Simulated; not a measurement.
# GdSi2Au2: parallel and opposed starts

Aim: find out whether GdSi2Au2 carries moments, and which collinear order costs least.

Method: PBEsol with U = 6 eV on Gd f; plane-wave spin-polarised DFT, collinear, default PAW files, self-consistent single point.

In doubt: couplings from runs with rigid moments are approximate, which bears on exchange couplings and what follows from them.

## (1) Starting point

It takes space group I4/mmm (No. 139, tetragonal). Conventional cell: a = 4.243 Å, b = 4.243 Å, c = 10.165 Å, α = 90.00°, β = 90.00°, γ = 90.00°. Nearest to Gd lie 8 Si at 3.20 Å and 8 Au at 3.31 Å. Nearest to Si lie 1 Si at 2.24 Å and 4 Au at 2.55 Å and 4 Gd at 3.20 Å. Nearest to Au lie 4 Si at 2.55 Å and 4 Au at 3.00 Å and 4 Gd at 3.31 Å. Farther neighbours are not listed.

Coordinates:

```cif
data_structure
_symmetry_space_group_name_H-M 'P 1'
_symmetry_Int_Tables_number 1
_cell_length_a 5.9018
_cell_length_b 5.9018
_cell_length_c 5.9018
_cell_angle_alpha 137.865
_cell_angle_beta 137.865
_cell_angle_gamma 61.109
_cell_volume 91.50
loop_
_atom_site_label
_atom_site_type_symbol
_atom_site_fract_x
_atom_site_fract_y
_atom_site_fract_z
_atom_site_occupancy
Gd1 Gd 0.00000 0.00000 0.00000 1
Si2 Si 0.39000 0.39000 0.00000 1
Si3 Si 0.61000 0.61000 0.00000 1
Au4 Au 0.75000 0.25000 0.50000 1
Au5 Au 0.25000 0.75000 0.50000 1
```

## (2) Order 1, typed as ferro +

The density is converged from the given moments; the state reached depends on that start.

All moments start parallel, the simplest order.

Input file input.yaml:

```yaml
crystal:
  lattice:
    - [-2.1215, 2.1215, 5.08235]
    - [2.1215, -2.1215, 5.08235]
    - [2.1215, 2.1215, -5.08235]
  atoms:
    - { symbol: Gd, position: [0.0, 0.0, 0.0], spin: 7.0 }
    - { symbol: Si, position: [0.39, 0.39, 0.0] }
    - { symbol: Si, position: [0.61, 0.61, 0.0] }
    - { symbol: Au, position: [0.75, 0.25, 0.5] }
    - { symbol: Au, position: [0.25, 0.75, 0.5] }
magnetization:
  spin_polarized: true
kpoints:
  mp_grid: { grid: [12, 12, 12] }
hamiltonian:
  xc: pbesol
  hubbard:
    sites: [{ species: Gd, l: f, u_eff: 6.0 }]
    projectors: ortho-atomic
scf:
  occupations: { method: fermi_dirac, width: 0.15 }
checkpoint:
  write: ground.run
  compress: false
  write_wavefunctions: false
  write_every: 100000
```

Started as:

```console
$ dft run input.yaml --threads 4 --pin off --max-ram 8192MiB --backend cpu --events-out ev --progress --plain --runs-dir out
```

Numbers of over 12 decimals in the logs are rounded to 6 here.

The log of the run:

```text
band count auto-derived: 44 (N_el = 64.0; filled up to band 32; 43 by the electrons, moments and atoms)
Engine: dft, x86_64-unknown-linux-gnu
Pseudopotentials: kind: paw
Pseudopotential: Gd, paw, valence charge 18, recommended cutoff 420 eV (normal), Gd.paw
Pseudopotential: Si, paw, valence charge 4, recommended cutoff 420 eV (normal), Si.paw
Pseudopotential: Au, paw, valence charge 19, recommended cutoff 420 eV (normal), Au.paw
Functional definition: PBEsol
  exchange = pbesol_x
  correlation = pbesol_c
Crystal: 5 atoms, lattice volume = 91.498 Å³
Basis set: ecut = 420 eV, 1761 PW (Γ)
Bands: 44, of which v1, the nominal top of the filled ones, is band 32 counted from 1 (31 counted from 0)
Symmetry: 16 space group operations
Space group: I4/mmm (ITA 139), of the structure as read, at distance tolerance 4.5e-5 Å
Magnetic group: BNS 139.531 (UNI 1191), of the structure as read, at distance tolerance 4.5e-5 Å
k-points: 163 of 1728
Non-local potential: Gd, projectors of the file, l = 0: 3, l = 1: 2, l = 2: 2, l = 3: 3
Non-local potential: Si, projectors of the file, l = 0: 2, l = 1: 2, l = 2: 2
Non-local potential: Au, projectors of the file, l = 0: 3, l = 1: 2, l = 2: 2, l = 3: 1
PAW form: soft (Blöchl's): semilocal exchange-correlation on the pseudo side does not see the compensation charge
PAW frozen core: Gd, regenerated for the run's functional, and the local potential with it (the file was generated under x = pbe(κ = 0.804, μ = 0.219515), c = pbe(β = 0.066725))
PAW frozen core: Si, regenerated for the run's functional, and the local potential with it (the file was generated under x = pbe(κ = 0.804, μ = 0.219515), c = pbe(β = 0.066725))
PAW frozen core: Au, regenerated for the run's functional, and the local potential with it (the file was generated under x = pbe(κ = 0.804, μ = 0.219515), c = pbe(β = 0.066725))
PAW one-centre angular grid: Gd, 590 points (default); XC on 64 Gauss nodes
PAW one-centre angular grid: Si, 110 points (default); XC on 64 Gauss nodes
PAW one-centre angular grid: Au, 590 points (default); XC on 64 Gauss nodes
Initial density: superposition of atomic densities (chi_scale 0.1, normalization cell, long waves kept (reshape's long-wave potential 0.00 eV rms))
Starting moments: Σ|m| = 7 μB on 1 of 5 sites
Initial wavefunctions: pseudopotential atomic-orbital guess
Functional: x = pbesol(κ = 0.804, μ = 0.123457), c = pbesol(β = 0.046)
SCF iter   1: F=—  HF=-36512.491029 eV  |F-HF|=—  |Δ(HF+E_count)|=         —  Δρ=1.65e-1 (↑1.65e-1 ↓1.52e-1)  dr2=2.45e2  dr2_m=1.37e-1  M=7.488 μB ∫|m|=7.826 μB  β_m=0.30  ethr=3.10e-3  ⟨swp⟩=6.0  Hψ=55652  notcnv=0
Mixer restart at iter 1: flushing history
preconditioner: auto → Kerker (q_TF=auto, 2.571 Å⁻¹)  [metal: Δε(μ)=0.003 eV  Ē_g=8.352 eV  σ=0.150 eV  W_gap=0.00  n_scr=32 (ndim 8)  ℏωp=25.5 eV  f_vac=0.000  D(μ)=6.10/eV (n_scr^D=76)]
spin=Collinear: Kerker preconditioning applied to the charge; magnetization (m = ρ↑ − ρ↓) channel mixes plain (no charge-response kernel on spin).
SCF iter   2: F=—  HF=-36490.327377 eV  |F-HF|=—  |Δ(HF+E_count)|=    2.22e1  Δρ=3.39e-2 (↑3.39e-2 ↓3.39e-2)  dr2=1.43e1  dr2_m=5.27e-2  M=6.944 μB ∫|m|=7.125 μB  β_m=0.33  ethr=3.10e-3  ⟨swp⟩=4.0  Hψ=39130  notcnv=0  defer=5
SCF iter   3: F=—  HF=-36488.519562 eV  |F-HF|=—  |Δ(HF+E_count)|=    1.81e0  Δρ=2.07e-2 (↑2.07e-2 ↓2.01e-2)  dr2=4.94e0  dr2_m=5.39e-2  M=6.909 μB ∫|m|=7.099 μB  β_m=0.49  ethr=3.10e-3  ⟨swp⟩=3.1  Hψ=27824  notcnv=0  defer=2
SCF iter   4: F=—  HF=-36487.790306 eV  |F-HF|=—  |Δ(HF+E_count)|=   7.29e-1  Δρ=1.52e-2 (↑6.87e-3 ↓1.52e-2)  dr2=4.83e-1  dr2_m=4.39e-2  M=6.993 μB ∫|m|=7.167 μB  β_m=0.62  ethr=3.10e-3  ⟨swp⟩=3.7  Hψ=29338  notcnv=0  defer=2
SCF iter   5: F=—  HF=-36488.249148 eV  |F-HF|=—  |Δ(HF+E_count)|=   4.59e-1  Δρ=8.75e-3 (↑4.12e-3 ↓8.75e-3)  dr2=1.88e-1  dr2_m=1.28e-2  M=7.067 μB ∫|m|=7.236 μB  β_m=0.81  ethr=7.55e-4  ⟨swp⟩=2.9  Hψ=29991  notcnv=0  defer=13
SCF iter   6: F=—  HF=-36488.251150 eV  |F-HF|=—  |Δ(HF+E_count)|=   2.00e-3  Δρ=1.36e-3 (↑1.15e-3 ↓1.36e-3)  dr2=1.43e-2  dr2_m=1.78e-4  M=7.093 μB ∫|m|=7.266 μB  β_m=0.82  ethr=2.94e-4  ⟨swp⟩=2.2  Hψ=26459  notcnv=0  defer=11
SCF iter   7: F=—  HF=-36488.248194 eV  |F-HF|=—  |Δ(HF+E_count)|=   2.96e-3  Δρ=5.04e-4 (↑4.51e-4 ↓5.04e-4)  dr2=1.99e-3  dr2_m=3.71e-5  M=7.093 μB ∫|m|=7.268 μB  β_m=0.91  ethr=2.23e-5  ⟨swp⟩=1.7  Hψ=18113  notcnv=0  defer=8
SCF iter   8: F=—  HF=-36488.248345 eV  |F-HF|=—  |Δ(HF+E_count)|=   1.51e-4  Δρ=2.55e-4 (↑1.84e-4 ↓2.55e-4)  dr2=2.46e-4  dr2_m=1.25e-5  M=7.091 μB ∫|m|=7.267 μB  β_m=0.96  ethr=3.10e-6  ⟨swp⟩=2.0  Hψ=22248  notcnv=0  defer=8
SCF iter   9: F=—  HF=-36488.248351 eV  |F-HF|=—  |Δ(HF+E_count)|=   5.70e-6  Δρ=5.40e-5 (↑5.40e-5 ↓4.59e-5)  dr2=1.74e-5  dr2_m=2.18e-7  M=7.092 μB ∫|m|=7.268 μB  β_m=0.98  ethr=3.84e-7  ⟨swp⟩=2.0  Hψ=22119  notcnv=0  defer=6
SCF iter  10: F=—  HF=-36488.248348 eV  |F-HF|=—  |Δ(HF+E_count)|=   3.28e-6  Δρ=1.54e-5 (↑1.42e-5 ↓1.54e-5)  dr2=1.34e-6  dr2_m=3.26e-9  M=7.092 μB ∫|m|=7.268 μB  β_m=0.99  ethr=2.72e-8  ⟨swp⟩=2.0  Hψ=19096  notcnv=0  defer=6
SCF iter  11: F=—  HF=-36488.248347 eV  |F-HF|=—  |Δ(HF+E_count)|=   2.29e-7  Δρ=4.74e-6 (↑4.50e-6 ↓4.74e-6)  dr2=7.45e-8  dr2_m=2.08e-9  M=7.092 μB ∫|m|=7.268 μB  β_m=0.90  ethr=2.10e-9  ⟨swp⟩=2.3  Hψ=20918  notcnv=0  defer=6
SCF iter  12: F=-36488.248347 eV  HF=-36488.248347 eV  |F-HF|=2.91e-10  |Δ(HF+E_count)|=   1.33e-8  Δρ=9.08e-7 (↑9.08e-7 ↓8.47e-7)  dr2=2.57e-9  dr2_m=2.11e-11  M=7.092 μB ∫|m|=7.268 μB  ethr=1.16e-10  ⟨swp⟩=1.5  Hψ=39957  notcnv=0
SCF 1 converged in 12 iterations: F = -36488.248347 eV  dr2 = 2.57e-9
  greatest PAW one-centre occupation: 1.001 electrons in one spin orbital (limit 2), on the Au atom at site 4 (counted from 0), in its partial waves of l = 0
SCF converged after 12 iterations
Magnetization: 7.0920 μB (35.5460 up, 28.4540 down)
Absolute magnetization: 7.2683 μB (∫|ρ↑−ρ↓|, with the PAW one-centre terms)
Spin contamination: 0.0694 ħ² per cell (⟨S²⟩ above its minimum at these occupations)
Per-site moments (μB) at R_I (Å): [(7.088509, 1.320755), (-0.016101, 0.922447), (-0.016101, 0.922447), (-0.011875, 1.053762), (-0.011875, 1.053762)]
Free energy (F): -36488.248347 eV
Harris-Foulkes:  -36488.248347 eV  (|F-HF|=2.91e-10)
Internal energy: -36488.157105 eV  (E = F + TS)
E sigma→0 (E₀):  -36488.202726 eV
Entropy (-TS):   -0.091243 eV (-18.249 meV/atom)
Fermi energy:    15.933282 eV
--- Per-component energies (eV) ---
  E_band       = -563.830716
  E_kinetic    = 1697.946754
  E_local      = -6876.644535  (includes V_loc(G=0)·N_el)
  E_nonlocal   = 488.097719
  E_hartree    = 2940.727756
  E_xc         = -799.506857
  E_vxc        = -902.398840  (∫ρ·V_xc dr)
  E_hubbard    = 0.103659  (on-site DFT+U / exact-exchange correction)
  E_vhub       = -20.855629  (the Hubbard potential's part of the band-sum identity)
  E_paw        = -26471.394826  (= ΣΔE_a)
  E_vpaw       = -831.433463  (= ΣTr[D̂ρ^β])
  E_aug_tail   = 0.002678  (compensation charges beyond the density's cutoff)
  E_ewald      = -7468.832703
  E_core_change = 1.343250  (= ΣΔE_core)
  E_smearing   = -0.091243  (= −TS)
  E_closure    = 0.000000  (closes the sum)
  Σ components = -36488.248347   (vs F -36488.248347, Δ=0.00e0)
Occupation matrices written to <dir>
```

Wall time 14 s (4 threads of Intel Xeon 6975P-C (Granite Rapids), shared host); peak memory 1.4 GiB; 52 s of CPU time.

Site moment by atom:

```
atom  site moment (μB)
 Gd1              7.09
 Si2             -0.02
 Si3             -0.02
 Au4             -0.01
 Au5             -0.01
```

The run ends ferromagnetic, with moments up to 7.09 μB.

## (3) Start 2: antiferro q=(0,0,1/2) +−

Wavevectors q are in fractions of the reciprocal vectors of the first cell as typed.

Opposed moments come next; the k mesh has the same density, so that energies compare.

This order needs a doubled cell of 10 atoms.

input.yaml, the sections that differ from step 2:

```yaml
crystal:
  lattice:
    - [-2.1215, 2.1215, 5.08235]
    - [2.1215, -2.1215, 5.08235]
    - [4.243, 4.243, -10.1647]
  atoms:
    - { symbol: Gd, position: [0.0, 0.0, 0.0], spin: 7.0 }
    - { symbol: Gd, position: [0.0, 0.0, 0.5], spin: -7.0 }
    - { symbol: Si, position: [0.39, 0.39, 0.0] }
    - { symbol: Si, position: [0.39, 0.39, 0.5] }
    - { symbol: Si, position: [0.61, 0.61, 0.0] }
    - { symbol: Si, position: [0.61, 0.61, 0.5] }
    - { symbol: Au, position: [0.75, 0.25, 0.25] }
    - { symbol: Au, position: [0.75, 0.25, 0.75] }
    - { symbol: Au, position: [0.25, 0.75, 0.25] }
    - { symbol: Au, position: [0.25, 0.75, 0.75] }
kpoints:
  mp_grid: { grid: [12, 12, 6] }
# magnetization, hamiltonian, scf, checkpoint: as in step 2
```

The log of the run:

```text
[...]
Crystal: 10 atoms, lattice volume = 182.996 Å³
Basis set: ecut = 420 eV, 3547 PW (Γ)
Bands: 88, of which v1, the nominal top of the filled ones, is band 64 counted from 1 (63 counted from 0)
Symmetry: 8 space group operations
[...]
k-points: 154 of 864
[...]
Starting moments: Σ|m| = 14 μB on 2 of 10 sites
Starting magnetic order: antiferromagnet; a translation exchanges its spin sublattices: spin-degenerate at every k-point
[...]
SCF iter   1: F=—  HF=-73024.935254 eV  |F-HF|=—  |Δ(HF+E_count)|=         —  Δρ=1.58e-1 (↑1.58e-1 ↓1.58e-1)  dr2=4.89e2  dr2_m=2.40e-1  M=0.000 μB ∫|m|=15.486 μB  β_m=0.30  ethr=3.10e-3  ⟨swp⟩=5.7  Hψ=52982  notcnv=0  defer=109
[...]
SCF iter  12: F=-72976.503361 eV  HF=-72976.503361 eV  |F-HF|=6.11e-10  |Δ(HF+E_count)|=   3.07e-8  Δρ=9.10e-7 (↑9.10e-7 ↓9.10e-7)  dr2=5.71e-9  dr2_m=4.18e-11  M=0.000 μB ∫|m|=14.521 μB  ethr=7.81e-11  ⟨swp⟩=2.0  Hψ=39004  notcnv=0
SCF 1 converged in 12 iterations: F = -72976.503361 eV  dr2 = 5.71e-9
[...]
SCF converged after 12 iterations
Magnetization: 0.0000 μB (64.0000 up, 64.0000 down)
Absolute magnetization: 14.5246 μB (∫|ρ↑−ρ↓|, with the PAW one-centre terms)
[...]
Per-site moments (μB) at R_I (Å): [(7.102827, 1.320755), (-7.102827, 1.320755), (0.000896382, 0.922447), (-0.000896382, 0.922447), (0.000896382, 0.922447), (-0.000896382, 0.922447), (-1.4013007878163446e-16, 1.053762), (-1.7967338403918024e-16, 1.053762), (-1.4866176012388825e-16, 1.053762), (-3.0052569722097493e-16, 1.053762)]
Free energy (F): -72976.503361 eV
[...]
Internal energy: -72976.321507 eV  (E = F + TS)
E sigma→0 (E₀):  -72976.412434 eV
Entropy (-TS):   -0.181854 eV (-18.185 meV/atom)
Fermi energy:    15.933737 eV
[...]
Occupation matrices written to <dir>
```

Wall time 45 s (4 threads); peak memory 3.7 GiB; 2.9 min of CPU time.

Site moment by atom:

```
atom  site moment (μB)
 Gd1              7.10
 Gd2             -7.10
 Si3              0.00
 Si4              0.00
 Si5              0.00
 Si6              0.00
 Au7              0.00
 Au8              0.00
 Au9              0.00
Au10              0.00
```

The run ends antiferromagnetic, with moments up to 7.10 μB, 0.667 meV an atom below the first run in free energy.

## (4) Order 3, typed as antiferro q=(1/2,1/2,1/2) +−

The density is converged from the given moments; the state reached depends on that start.

The cell is doubled to 10 atoms to hold this order.

This run holds the same structure in another cell (a 5.902 → 11.804 Å, b 5.902 → 10.165 Å, c 11.804 → 4.243 Å, α 137.9 → 90.0°, β 137.9 → 68.9°, γ 61.1 → 30.6°).

input.yaml, the sections that differ from step 3:

```yaml
crystal:
  lattice:
    - [-4.243, 4.243, 10.1647]
    - [0.0, 0.0, 10.1647]
    - [0.0, 4.243, 0.0]
  atoms:
    - { symbol: Gd, position: [0.0, 0.0, 0.0], spin: 7.0 }
    - { symbol: Gd, position: [0.5, 0.0, 0.0], spin: -7.0 }
    - { symbol: Si, position: [0.0, 0.39, 0.0] }
    - { symbol: Si, position: [0.5, 0.39, 0.0] }
    - { symbol: Si, position: [0.0, 0.61, 0.0] }
    - { symbol: Si, position: [0.5, 0.61, 0.0] }
    - { symbol: Au, position: [0.0, 0.25, 0.5] }
    - { symbol: Au, position: [0.5, 0.25, 0.5] }
    - { symbol: Au, position: [0.5, 0.75, 0.5] }
    - { symbol: Au, position: [0.0, 0.75, 0.5] }
kpoints:
  mp_grid: { grid: [6, 12, 12] }
# magnetization, hamiltonian, scf, checkpoint: as in step 3
```

The log of the run:

```text
[...]
Free energy (F): -72976.500358 eV
[...]
Internal energy: -72976.319312 eV  (E = F + TS)
E sigma→0 (E₀):  -72976.409835 eV
Entropy (-TS):   -0.181046 eV (-18.105 meV/atom)
Fermi energy:    15.935837 eV
[...]
Occupation matrices written to <dir>
[key lines of the parts left out:]
SCF converged after 12 iterations
Magnetization: 0.0000 μB (64.0000 up, 64.0000 down)
```

Run time: 31 s. Hardware: 4 threads; peak memory 2.6 GiB; 2 min of CPU time.

Site moment by atom:

```
atom  site moment (μB)
 Gd1              7.10
 Gd2             -7.10
 Si3              0.01
 Si4             -0.01
 Si5              0.01
 Si6             -0.01
 Au7              0.00
 Au8              0.00
 Au9              0.00
Au10              0.00
```

The run ends antiferromagnetic, with moments up to 7.10 μB, 0.366 meV an atom below the first run in free energy.

## (5) Start 4: antiferro q=(0,1/2,0) +−

The cell is doubled to 10 atoms to hold this order.

This run holds the same structure in another cell (a 11.804 → 5.902 Å, b 10.165 → 11.804 Å, c 4.243 → 5.902 Å, α 90.0 → 137.9°, β 68.9 → 137.9°, γ 30.6 → 61.1°).

input.yaml, the sections that differ from step 4:

```yaml
crystal:
  lattice:
    - [-2.1215, 2.1215, 5.08235]
    - [4.243, -4.243, 10.1647]
    - [2.1215, 2.1215, -5.08235]
  atoms:
    - { symbol: Gd, position: [0.0, 0.0, 0.0], spin: 7.0 }
    - { symbol: Gd, position: [0.0, 0.5, 0.0], spin: -7.0 }
    - { symbol: Si, position: [0.39, 0.195, 0.0] }
    - { symbol: Si, position: [0.39, 0.695, 0.0] }
    - { symbol: Si, position: [0.61, 0.305, 0.0] }
    - { symbol: Si, position: [0.61, 0.805, 0.0] }
    - { symbol: Au, position: [0.75, 0.125, 0.5] }
    - { symbol: Au, position: [0.75, 0.625, 0.5] }
    - { symbol: Au, position: [0.25, 0.375, 0.5] }
    - { symbol: Au, position: [0.25, 0.875, 0.5] }
kpoints:
  mp_grid: { grid: [12, 6, 12] }
# magnetization, hamiltonian, scf, checkpoint: as in step 4
```

The log of the run:

```text
[...]
Crystal: 10 atoms, lattice volume = 182.996 Å³
Basis set: ecut = 420 eV, 3549 PW (Γ)
Bands: 88, of which v1, the nominal top of the filled ones, is band 64 counted from 1 (63 counted from 0)
Symmetry: 4 space group operations
[...]
k-points: 242 of 864
[...]
Starting moments: Σ|m| = 14 μB on 2 of 10 sites
[...]
Free energy (F): -72976.509519 eV
[...]
Internal energy: -72976.327833 eV  (E = F + TS)
E sigma→0 (E₀):  -72976.418676 eV
Entropy (-TS):   -0.181686 eV (-18.169 meV/atom)
Fermi energy:    15.932855 eV
[...]
Occupation matrices written to <dir>
[key lines of the parts left out:]
SCF converged after 12 iterations
Magnetization: 0.0000 μB (64.0000 up, 64.0000 down)
```

Run time: 74 s. Hardware: 4 threads; peak memory 5.4 GiB.

The run ends antiferromagnetic, with moments up to 7.11 μB, 1.28 meV an atom below the first run in free energy.

## (6) Energies of the orders

Lowest of the starts tried; no proof of the ground state. Ranking, by row:

```
                 typed order        final state  order kept  energy over the lowest (meV an atom)  energy (meV a magnetic atom)  largest moment (μB)  net moment (μB a cell)  atoms
    antiferro q=(0,1/2,0) +-  antiferromagnetic         yes                                     0                             0                7.111                       0     10
    antiferro q=(0,0,1/2) +-  antiferromagnetic         yes                                 0.616                         3.079                7.103                       0     10
antiferro q=(1/2,1/2,1/2) +-  antiferromagnetic         yes                                 0.916                         4.581                7.097                       0     10
                     ferro +      ferromagnetic         yes                                 1.282                         6.412                7.089                   7.092      5
```

## (7) Check by the couplings

Couplings from a run on the lowest state (rigid moments), the nearest shells, then any above a tenth of the largest J:

```
 pair  distance (Å)  mean J (meV)  range within the shell (meV)
Gd–Gd          4.24        -0.237                         0.051
Gd–Gd          5.90       -0.0831                             0
Gd–Gd          6.00        -0.456                             0
Gd–Gd          8.42       -0.0103                             0
Gd–Gd          8.49       -0.0691                             0
Gd–Gd          9.49       -0.0401                             0
Gd–Gd         10.16        0.0165                             0
Gd–Gd         10.34        4.6e-4                             0
```

With E = −Σ J e·e over ordered pairs, summed pair by pair out to 11.80 Å, the orders cost (meV a magnetic atom):

```
                 typed order  self-consistent  from the couplings
    antiferro q=(0,1/2,0) +-              0.0                 0.0
    antiferro q=(0,0,1/2) +-              3.1                 2.4
antiferro q=(1/2,1/2,1/2) +-              4.6                 4.2
                     ferro +              6.4                 5.8
```

## (8) What came out

| Item | Value |
| --- | --- |
| lowest state found | antiferromagnetic (typed antiferro q=(0,1/2,0) +−) |
| largest site moment in that state | 7.11 μB |
| net moment a cell in that state | 0 μB |
| next state | antiferromagnetic, 3.08 meV a magnetic atom higher |

What this shows: Of the runs that finished, the antiferromagnetic state from the start «antiferro q=(0,1/2,0) +−» lies lowest, with moments up to 7.11 μB, 3.1 meV a magnetic atom below the next, another antiferromagnetic state. The moments on Gd change by no more than 1 % between the orders, so they keep their size. The couplings rank the orders as the self-consistent runs do; the largest miss is 0.698 meV, on an order at 3.08 meV.

To bear in mind: Only free energies at a smearing of 0.15 eV are compared; with states at the Fermi level the differences shift at zero width. Only 4 distinct collinear end states were compared; further patterns, canted and longer-period orders are not in the ranking. The cell is a database entry; whether it is the phase that this substance takes at low temperature was not checked, so the results belong to this structure alone. The 4f shell is half filled, so it carries no orbital moment to first order.

[Logs and program files are shortened in this print: banners, set-up blocks, solver, clock and traceback lines can be left out without a mark of their own.]

[Logs are printed without paths, hosts, clocks, repeated set-up lines and the standing remarks that a program may print on its own settings, such as how far it seeks lower states.]

[Hosts, paths, dates, database ids (printed as entryN), source tags and the programs' standing remarks are cut or masked in the printed files.]

[Where a cell is said to come from a database of computed structures, the database is the Materials Project.]
